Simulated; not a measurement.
# Band gap of RbCaH3 (Pm-3m) from density functionals to GW, part 2 of 2

What gap does each level of theory give for RbCaH3 (Pm-3m), and in what time?

Density functionals, hybrids and G0W0, plane waves, PAW. Known limits of the many-body steps: finite bands, screening cutoff and k mesh; no spin-orbit coupling in G0W0.

So far. Step 6 (HSE06 on the 4×4×4 mesh): Over mesh and listed points the gap is 4.466 eV, direct, at k = (0.500, 0.500, 0.000). HSE06 against PBE: 4.466 − 3.281 = +1.185 eV. The runs also differ in mesh (6×6×6 and 4×4×4), so how much of this comes from the functional alone is not known. The program's warnings for this run: stress exchange threshold loose; stress scf threshold loose. Step 7 (PBE0 on the 4×4×4 mesh): Over mesh and listed points the gap is 5.198 eV, direct, at k = (0.500, 0.500, 0.000).

In doubt: masses and optical values from hybrid runs of this build are listed as unsure (step 10), which bears on the screening that GW takes from such a start.

### Step 8. DDH-PBE0 on the 4×4×4 mesh

The input asks for a share of exact exchange of one over the crystal's ε∞, which the program works out first.

This step: DFT, dielectric-dependent PBE0 (fraction 1/eps_inf of PBE), plane waves, PAW.

input.yaml reads:

```yaml
crystal:
  lattice:
    - [4.547, 0.0, 0.0]
    - [0.0, 4.547, 0.0]
    - [0.0, 0.0, 4.547]
  atoms:
    - { symbol: Rb, position: [0.0, 0.0, 0.0] }
    - { symbol: Ca, position: [0.5, 0.5, 0.5] }
    - { symbol: H, position: [0.0, 0.5, 0.5] }
    - { symbol: H, position: [0.5, 0.0, 0.5] }
    - { symbol: H, position: [0.5, 0.5, 0.0] }
  host: atoms
kpoints:
  mp_grid: { grid: [4, 4, 4] }
  band_path:
    path: [[0.0, 0.0, 0.0], [0.0, 0.5, 0.0], [0.5, 0.5, 0.0], [0.5, 0.5, 0.5]]
    npoints: 1
hamiltonian:
  xc:
    exchange: pbe
    correlation: pbe
    exx: { coeff: inverse_dielectric }
scf:
  occupations: { method: fixed }
  n_extra_bands: 5
output:
  forces: true
  stress: true
  eigenvalues: true
```

On the command line:

```sh
$ dft run input.yaml --threads 3 --pin off --max-ram 64512MiB --backend cuda --events-out ev --progress --plain --runs-dir out --devices 1 --max-vram 24GiB  # rebuilt from the run's record
```

Numbers of over 12 decimals in the logs are rounded to 6 here.

What it wrote:

```text
[...]
the fraction of exact exchange is that of a crystal of Rb1Ca1H3
GPUs: using 1 of 1 available (devices: 1).
[...]
a weight of exact exchange comes from the crystal, and the text's number only plans the run
Solving k-mesh 4×4×4 for the fraction of exact exchange
[...]
--- Band table (eV; the first three rows and the last of 10) ---
  k-point 0: bands = [... 7 lower, -9.5890, -2.5523, 0.1802, 0.1802, 9.8433, 9.8433, 9.8433, 10.4839, ... 1 higher]
  k-point 1: bands = [... 7 lower, -9.5825, -2.0156, 0.1565, 0.3028, 9.2796, 9.4905, 9.4905, 9.6574, ... 1 higher]
  k-point 2: bands = [... 7 lower, -9.5760, -1.1700, -0.2215, 0.4343, 8.9090, 9.2290, 9.2290, 9.5598, ... 1 higher]
  k-point 9: bands = [... 7 lower, -9.7104, 0.2718, 0.2718, 0.2718, 7.6567, 7.6567, 7.6567, 8.7703, ... 1 higher]
[key lines of the parts left out:]
Free energy (F): -5138.408946 eV
Fermi energy:    0.466830 eV
P = ⅓ Tr σ = -0.4214 GPa (-4.214 kbar)
```

It took 18 s on 1 × NVIDIA H100 80GB HBM3 (shared by 3 runs) with 3 threads of AMD EPYC 7R13 (Zen 3), shared host; peak memory 1.7 GiB.

This step gave:

```
gap                     : 5.724 eV
valence top at          : M
conduction bottom at    : M
least direct gap        : 5.724 eV
exact-exchange fraction : 0.3179
```

Over mesh and listed points the gap is 5.724 eV, direct, at k = (0.500, 0.500, 0.000). DDH-PBE0 against PBE0: 5.724 − 5.198 = +0.526 eV, with the same mesh, files and cutoff, and both edges at the same k points. The program's warnings for this run: stress exchange threshold loose; stress scf threshold loose.

### Step 9. G0W0@PBE, 4×4×4 mesh, 603 empty bands, screening to 200 eV

G0W0 replaces the xc potential by a self-energy built once from the orbitals of the start. Levels are corrected in the window of bands that the input names, at points of the mesh.

This step: G0W0 on PBE, plane waves, PAW.

input.yaml reads:

```yaml
crystal:
  lattice:
    - [4.547, 0.0, 0.0]
    - [0.0, 4.547, 0.0]
    - [0.0, 0.0, 4.547]
  atoms:
    - { symbol: Rb, position: [0.0, 0.0, 0.0] }
    - { symbol: Ca, position: [0.5, 0.5, 0.5] }
    - { symbol: H, position: [0.0, 0.5, 0.5] }
    - { symbol: H, position: [0.5, 0.0, 0.5] }
    - { symbol: H, position: [0.5, 0.5, 0.0] }
kpoints:
  mp_grid: { grid: [4, 4, 4] }
hamiltonian:
  xc: pbe
scf:
  occupations: { method: fixed }
gw:
  n_empty_bands: 603
  ecut_chi: 200.0
  qp_bands: [v2, c2]
  qp_kpoints: band_edges
  screening: { model: contour_deformation }
```

What it wrote:

```text
GPUs: using 1 of 1 available (devices: 1).
[...]
GPU FFT provider: cuFFT
GPU libraries: cuBLAS 13.8.2, cuFFT 12.4.0, cuSOLVER 12.3.4
Crystal: 5 atoms, lattice volume = 94.010 Å³
Basis set: ecut = 420 eV, 1839 PW (Γ)
Bands: 16, of which v1, the nominal top of the filled ones, is band 11 counted from 1 (10 counted from 0)
Symmetry: 48 space group operations
[...]
k-points: 10 of 64
[...]
1    13      7.9183    -6.3700    -5.1986   -13.2742  0.7687     9.7026     9.6239  root
[...]
9    10      1.8078   -14.4735     2.1500   -10.6545  0.7606     0.0758     0.1387  root
     9    11      1.8078   -14.4735     2.1500   -10.6545  0.7606     0.0758     0.1387  root
     9    12      6.5215    -5.4440    -4.1675   -10.7956  0.7979     7.7316     7.7057  root
     9    13      6.5215    -5.4440    -4.1675   -10.7956  0.7979     7.7316     7.7057  root
[key lines of the parts left out:]
SCF converged after 6 iterations
Free energy (F): -5133.749242 eV
Fermi energy:    1.989825 eV
```

Wall time 18 s (1 × NVIDIA H100 80GB HBM3 (shared by 3 runs) with 3 threads); peak memory 1.9 GiB; 25 s of CPU time.

Numbers from this step:

* bands summed: 614
* RPA ε∞ on this mesh (eigenvalues): 2.876, 2.876, 2.876
* plane waves in the screening matrix: 619
* G0W0 gap over the corrected points: 5.738 eV
* k of the valence top: 0, 0, -0.5
* k of the conduction bottom: 0, -0.5, -0.5
* starting gap on the mesh: 3.281 eV
* Z at the valence top: 0.7553
* Z at the conduction bottom: 0.8184
* least direct G0W0 gap over the corrected points: 5.789 eV

Over all 10 irreducible mesh points the G0W0 gap is 5.738 eV, from k = (0.000, 0.000, -0.500) to k = (0.000, -0.500, -0.500). The PBE gap of this run on the mesh is 3.281 eV. Other states bound it: the two that bound the G0W0 gap lie 3.401 eV apart in PBE, so state for state the correction is 5.738 − 3.401 = +2.337 eV, while gap against gap it is 5.738 − 3.281 = +2.457 eV.

### Step 10. G0W0@HSE06, 4×4×4 mesh, 603 empty bands, screening to 200 eV

This step: G0W0 on HSE06, plane waves, PAW.

Changes to input.yaml since step 9:

```diff
@@ -14,3 +14,3 @@
 hamiltonian:
-  xc: pbe
+  xc: hse06
 scf:
```

What it wrote:

```text
GPUs: using 1 of 1 available (devices: 1).
[...]
GPU FFT provider: cuFFT
GPU libraries: cuBLAS 13.8.2, cuFFT 12.4.0, cuSOLVER 12.3.4
Crystal: 5 atoms, lattice volume = 94.010 Å³
Basis set: ecut = 420 eV, 1839 PW (Γ)
Bands: 16, of which v1, the nominal top of the filled ones, is band 11 counted from 1 (10 counted from 0)
Symmetry: 48 space group operations
[...]
k-points: 10 of 64
[...]
1    12      8.7009    -4.8009    -3.5903    -9.0546  0.8312     9.3699     9.3644  root
     1    13      8.7855    -5.7656    -4.4357   -11.3786  0.8105     9.9845     9.9627  root
[...]
9    10      1.0090   -14.5554     1.7771   -11.4626  0.7975    -0.3309    -0.3066  root
     9    11      1.0090   -14.5554     1.7771   -11.4626  0.7975    -0.3309    -0.3066  root
     9    12      7.0660    -4.9492    -3.6484    -9.4298  0.8336     7.9061     7.8982  root
     9    13      7.0660    -4.9492    -3.6484    -9.4298  0.8336     7.9061     7.8982  root
[key lines of the parts left out:]
Free energy (F): -5137.282590 eV
Fermi energy:    1.195825 eV
```

It took 32 s on 1 × NVIDIA H100 80GB HBM3 (shared by 3 runs) with 3 threads; peak memory 2 GiB; 39 s of CPU time.

This step gave:

```yaml
bands_summed: 614
rpa_eps_infinity_on_this_mesh_eigenvalues: 2.495, 2.495, 2.495
plane_waves_in_the_screening_matrix: 619
g0w0_gap_over_the_corrected_points: 6.370 eV
k_of_the_valence_top: 0, 0, -0.5
k_of_the_conduction_bottom: 0, -0.5, -0.5
starting_gap_on_the_mesh: 4.466 eV
z_at_the_valence_top: 0.7941
z_at_the_conduction_bottom: 0.8484
least_direct_g0w0_gap_over_the_corrected_points: 6.414 eV
```

Over all 10 irreducible mesh points the G0W0 gap is 6.370 eV, from k = (0.000, 0.000, -0.500) to k = (0.000, -0.500, -0.500). The HSE06 gap of this run on the mesh is 4.466 eV. Other states bound it: the two that bound the G0W0 gap lie 4.518 eV apart in HSE06, so state for state the correction is 6.370 − 4.518 = +1.852 eV, while gap against gap it is 6.370 − 4.466 = +1.904 eV. G0W0@HSE06 against G0W0@PBE with 614 bands: 6.370 − 5.738 = +0.632 eV, with the same mesh, files and cutoffs, and both edges at the same k points.

### Step 11. G0W0@LDA, 4×4×4 mesh, 603 empty bands, screening to 200 eV

This step: G0W0 on LDA, plane waves, PAW.

Changes to input.yaml since step 10:

```diff
@@ -14,3 +14,3 @@
 hamiltonian:
-  xc: hse06
+  xc: lda
 scf:
```

What it wrote:

```text
GPUs: using 1 of 1 available (devices: 1).
[...]
GPU FFT provider: cuFFT
GPU libraries: cuBLAS 13.8.2, cuFFT 12.4.0, cuSOLVER 12.3.4
Crystal: 5 atoms, lattice volume = 94.010 Å³
Basis set: ecut = 420 eV, 1839 PW (Γ)
Bands: 16, of which v1, the nominal top of the filled ones, is band 11 counted from 1 (10 counted from 0)
Symmetry: 48 space group operations
[...]
k-points: 10 of 64
[...]
2    13      7.2321    -6.1722    -5.3036   -13.2542  0.7611     9.1091     9.0105  root
[...]
9    10      1.6198   -14.1703     2.1171   -10.5170  0.7527     0.0245     0.0835  root
     9    11      1.6198   -14.1703     2.1171   -10.5170  0.7527     0.0245     0.0835  root
     9    12      6.0406    -5.5032    -4.3474   -11.2279  0.7881     7.4593     7.4180  root
     9    13      6.0406    -5.5032    -4.3474   -11.2279  0.7881     7.4593     7.4180  root
[key lines of the parts left out:]
SCF converged after 6 iterations
Free energy (F): -4992.287200 eV
Fermi energy:    1.816971 eV
```

Elapsed: 13 s, on 1 × NVIDIA H100 80GB HBM3 (shared by 3 runs) with 3 threads; peak memory 1.9 GiB.

This step gave:

* bands summed: 614
* RPA ε∞ on this mesh (eigenvalues): 3.124, 3.124, 3.124
* plane waves in the screening matrix: 619
* G0W0 gap over the corrected points: 5.539 eV
* k of the valence top: 0, 0, -0.5
* k of the conduction bottom: 0, -0.5, -0.5
* starting gap on the mesh: 2.933 eV
* Z at the valence top: 0.7472
* Z at the conduction bottom: 0.8097
* least direct G0W0 gap over the corrected points: 5.589 eV

Over all 10 irreducible mesh points the G0W0 gap is 5.539 eV, from k = (0.000, 0.000, -0.500) to k = (0.000, -0.500, -0.500). The LDA gap of this run on the mesh is 2.933 eV. Other states bound it: the two that bound the G0W0 gap lie 3.051 eV apart in LDA, so state for state the correction is 5.539 − 3.051 = +2.488 eV, while gap against gap it is 5.539 − 2.933 = +2.606 eV. G0W0@LDA against G0W0@HSE06 with 614 bands: 5.539 − 6.370 = −0.831 eV, with the same mesh, files and cutoffs, and both edges at the same k points. The program marks 4 of the 40 corrected levels as in doubt (energies apart), neither edge state among them.

### Step 12. The ladder

Each gap is the least one over the points named; times are wall times on shared hosts, not benchmarks. A G0W0 time includes the run's own self-consistent start. Runs with listed points see these and the mesh alone, so an edge that moves elsewhere is missed. Rows marked * are further runs, not shown as steps, whose inputs differ from the G0W0 step on the same start in the columns given; solver thresholds can differ too. Symmetry makes (0.500, 0.500, 0.000) and (0.000, -0.500, -0.500) one point.

| level | mesh | files, cutoff | bands summed, screening | points | gap (eV) | valence top | conduction bottom | least direct gap (eV) | time |
| --- | --- | --- | --- | --- | --- | --- | --- | --- | --- |
| LDA | 6×6×6 | soft_2 PAW, 420 eV | - | mesh and listed points | 2.933 | (0.500, 0.500, 0.000) | (0.500, 0.500, 0.000) | 2.933 | 3.5 s |
| PBE | 6×6×6 | soft_2 PAW, 420 eV | - | mesh and path | 3.281 | (0.500, 0.500, 0.000) | (0.500, 0.500, 0.000) | 3.281 | 9.3 s |
| PBE+SOC | 6×6×6 | soft_2 PAW, 420 eV | - | mesh and listed points | 3.274 | (0.500, 0.500, 0.000) | (0.500, 0.500, 0.000) | 3.274 | 5.3 s |
| r2SCAN | 6×6×6 | soft_2 PAW, 500 eV | - | mesh and listed points | 3.783 | (0.500, 0.500, 0.000) | (0.500, 0.500, 0.000) | 3.783 | 5.8 s |
| HSE06 | 4×4×4 | soft_2 PAW, 420 eV | - | mesh and listed points | 4.466 | (0.500, 0.500, 0.000) | (0.500, 0.500, 0.000) | 4.466 | 15 s |
| PBE0 | 4×4×4 | soft_2 PAW, 420 eV | - | mesh and listed points | 5.198 | (0.500, 0.500, 0.000) | (0.500, 0.500, 0.000) | 5.198 | 9.2 s |
| DDH-PBE0 | 4×4×4 | soft_2 PAW, 420 eV | - | mesh and listed points | 5.724 | (0.500, 0.500, 0.000) | (0.500, 0.500, 0.000) | 5.724 | 18 s |
| G0W0@PBE* | 4×4×4 | soft_2 PAW, 420 eV | 224, 100 eV | all 10 irreducible mesh points | 5.658 | (0.000, 0.000, -0.500) | (0.000, -0.500, -0.500) | 5.705 | 8.7 s |
| G0W0@PBE | 4×4×4 | soft_2 PAW, 420 eV | 614, 200 eV | all 10 irreducible mesh points | 5.738 | (0.000, 0.000, -0.500) | (0.000, -0.500, -0.500) | 5.789 | 18 s |
| G0W0@HSE06 | 4×4×4 | soft_2 PAW, 420 eV | 614, 200 eV | all 10 irreducible mesh points | 6.370 | (0.000, 0.000, -0.500) | (0.000, -0.500, -0.500) | 6.414 | 32 s |
| G0W0@LDA | 4×4×4 | soft_2 PAW, 420 eV | 614, 200 eV | all 10 irreducible mesh points | 5.539 | (0.000, 0.000, -0.500) | (0.000, -0.500, -0.500) | 5.589 | 13 s |

### Step 13. Results

- LDA, over mesh and listed points: 2.933 eV
- PBE, over mesh and path: 3.281 eV
- PBE+SOC, over mesh and listed points: 3.274 eV
- r2SCAN, over mesh and listed points: 3.783 eV
- HSE06, over mesh and listed points: 4.466 eV
- PBE0, over mesh and listed points: 5.198 eV
- DDH-PBE0, over mesh and listed points: 5.724 eV
- G0W0@PBE (614 bands, 4×4×4), over all 10 irreducible mesh points: 5.738 eV
- G0W0@HSE06, over all 10 irreducible mesh points: 6.370 eV
- G0W0@LDA, over all 10 irreducible mesh points: 5.539 eV
- known limits: finite bands, screening cutoff and k mesh; no spin-orbit coupling in G0W0

In words: The rows run from 2.933 eV (LDA) to 6.370 eV (G0W0@HSE06). They differ in mesh, plane-wave cutoff, bands and screening cutoff of G0W0 and the points over which the gap was sought as well as in level, so only pairs that share these are like for like. PBE against LDA: 3.281 − 2.933 = +0.348 eV, with the same mesh, files and cutoff, and both edges at the same k points. PBE+SOC against PBE: 3.274 − 3.281 = −0.007 eV, with the same mesh, set of files (read in its fully relativistic form for the spin-orbit run) and cutoff, and both edges at the same k points. The spin-orbit run sees mesh and listed points alone, so its gap is an upper bound: the coupling can move an edge off these points, and the change over the zone, its sign included where it is small, is not known. PBE0 against HSE06: 5.198 − 4.466 = +0.732 eV, with the same mesh, files and cutoff, and both edges at the same k points. DDH-PBE0 against PBE0: 5.724 − 5.198 = +0.526 eV, with the same mesh, files and cutoff, and both edges at the same k points. G0W0@HSE06 against G0W0@PBE with 614 bands: 6.370 − 5.738 = +0.632 eV, with the same mesh, files and cutoffs, and both edges at the same k points. G0W0@LDA against G0W0@HSE06 with 614 bands: 5.539 − 6.370 = −0.831 eV, with the same mesh, files and cutoffs, and both edges at the same k points. The dielectric-dependent hybrid took 0.318 of exact exchange, against 0.25 in PBE0. G0W0@PBE (614 bands, 4×4×4) moves the gap of its own start on the mesh by 5.738 − 3.281 = +2.457 eV, with other states at the edges (they lie 3.401 eV apart at the start). Both edges that PBE shows over mesh and path lie at k points where levels were corrected. G0W0 has the valence top at another k point than that. Levels at other points were not corrected, so a lower G0W0 gap elsewhere in the zone is not ruled out. G0W0@HSE06 moves the gap of its own start on the mesh by 6.370 − 4.466 = +1.904 eV, with other states at the edges (they lie 4.518 eV apart at the start). Both edges that HSE06 shows over mesh and listed points lie at k points where levels were corrected. G0W0 has the valence top at another k point than that. Levels at other points were not corrected, so a lower G0W0 gap elsewhere in the zone is not ruled out. G0W0@LDA moves the gap of its own start on the mesh by 5.539 − 2.933 = +2.606 eV, with other states at the edges (they lie 3.051 eV apart at the start). Both edges that LDA shows over mesh and listed points lie at k points where levels were corrected. G0W0 has the valence top at another k point than that. Levels at other points were not corrected, so a lower G0W0 gap elsewhere in the zone is not ruled out. What spin-orbit coupling does to the G0W0 levels was not computed, so no sum with the G0W0 gap is formed. For G0W0@PBE: from 224 bands and 100 eV to 614 bands and 200 eV the gap moves by 5.738 − 5.658 = +0.080 eV; bands and screening cutoff rise together, so their parts are not told apart. Two runs can't test a law of convergence, so the limit is not known. The other G0W0 rows are shown at one basis each (614 bands), so their distance from the limit is not known here. For G0W0@LDA: the program marks 4 of the 40 corrected levels as in doubt (energies apart), neither edge state among them. The G0W0 runs are scalar-relativistic. This is the ideal cubic cell; tilts or off-centring, which many perovskites show locally, are not in it. No pair of G0W0 runs that differ in the mesh alone is shown (4×4×4 is a supercell whose nearest images lie 18 Å apart), so the error from the mesh is not known here. G0W0 is shown with one set of atomic data (soft_2 PAW), so the error from the files is not known here.

[Paths, hosts, dates, memory and timing lines, banners, echoed tables and standing remarks are left out of the program output.]

[Logs are printed without paths, hosts, clocks, repeated set-up lines and the standing remarks that a program may print on its own settings, such as how far it seeks lower states.]

[Runs of the session that timed out or met a known fault of the program may be left out.]

[Cells called generated may have been cut or substituted from an entry of the Crystallography Open Database or the Materials Project.]

[Hosts, paths, dates, database ids (printed as entryN), source tags and the programs' standing remarks are cut or masked in the printed files.]

[Where an RPA ε∞ is given, it is that of the G0W0 mesh and is not shown converged in it. Names of k-points follow the symmetry that the program found, which can be lower than the space group named. Band edges on a path are those of the sampled points; other points can move an edge, and change direct to indirect where valleys lie close.]

[Hybrid gaps are those of their k-mesh and are not shown converged in it.]
